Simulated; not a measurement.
Records of electronic-structure calculations.

**Sr2MgAl3(011) slab (48 atoms): geometry optimisation**

The cell holds 48 atoms: 16 Sr, 8 Mg and 24 Al. Its edges and angles: a = 12.740 Å, b = 11.975 Å, c = 22.884 Å, α = 90.0°, β = 90.0°, γ = 105.4°. It derives from Sr2MgAl3 (P6_3/mmc, COD entry). P6_3/mmc (COD entry) Sr2MgAl3 (cell 6.37, 6.37, 10.14, 90, 90, 120), (011) slab of 2 repeat layers, 2 x 1 surface cells, 14 A of vacuum; atoms within 2.91 A of the bottom held; every coordinate displaced by a Gaussian of 0.05 A; then relaxed. Vacuum lies along c.

```
method                                        : Kohn-Sham DFT, PBE, PAW (set soft_2), plane waves
program                                       : unnamed code
settings of one run                           : cutoff 420 eV, 2×2×1 k-mesh, Methfessel-Paxton occupations, smearing width 0.15 eV, threads 4, repeats 1×1×1
cost                                          : 3 runs, 6.7 min in all on 4 threads of Arm Neoverse V2, shared host (the runs of this entry)
notes                                         : The program’s warnings: slots ram shed and xc potential rough in thin density. 17 levels are partly filled, by over 2 % (on the run’s k-points), as in a metal.
energy change in the relaxation               : -51.45 meV/atom
r.m.s. displacement                           : 0.443 Å
largest displacement                          : 0.899 Å
free energy per atom                          : -1770.6556 eV/atom
r.m.s. force component                        : 0.1596 eV/Å
potential in mid-vacuum, over the Fermi level : 3.099 eV
wall time of the 3 DFT runs                   : 6.7 min
```

Relaxation lowers the energy by 51.4 meV/atom and moves atoms by 0.44 Å r.m.s.; the r.m.s. force component goes from 0.22 to 0.16 eV/Å, held atoms included. First to last step the energy falls by 2.470 eV; the largest move, 0.90 Å, is that of Al47.

[Logs are printed without paths, hosts, clocks, repeated set-up lines and the standing remarks that a program may print on its own settings, such as how far it seeks lower states.]

[Hosts, paths, dates, database ids (printed as entryN), source tags and the programs' standing remarks are cut or masked in the printed files.]
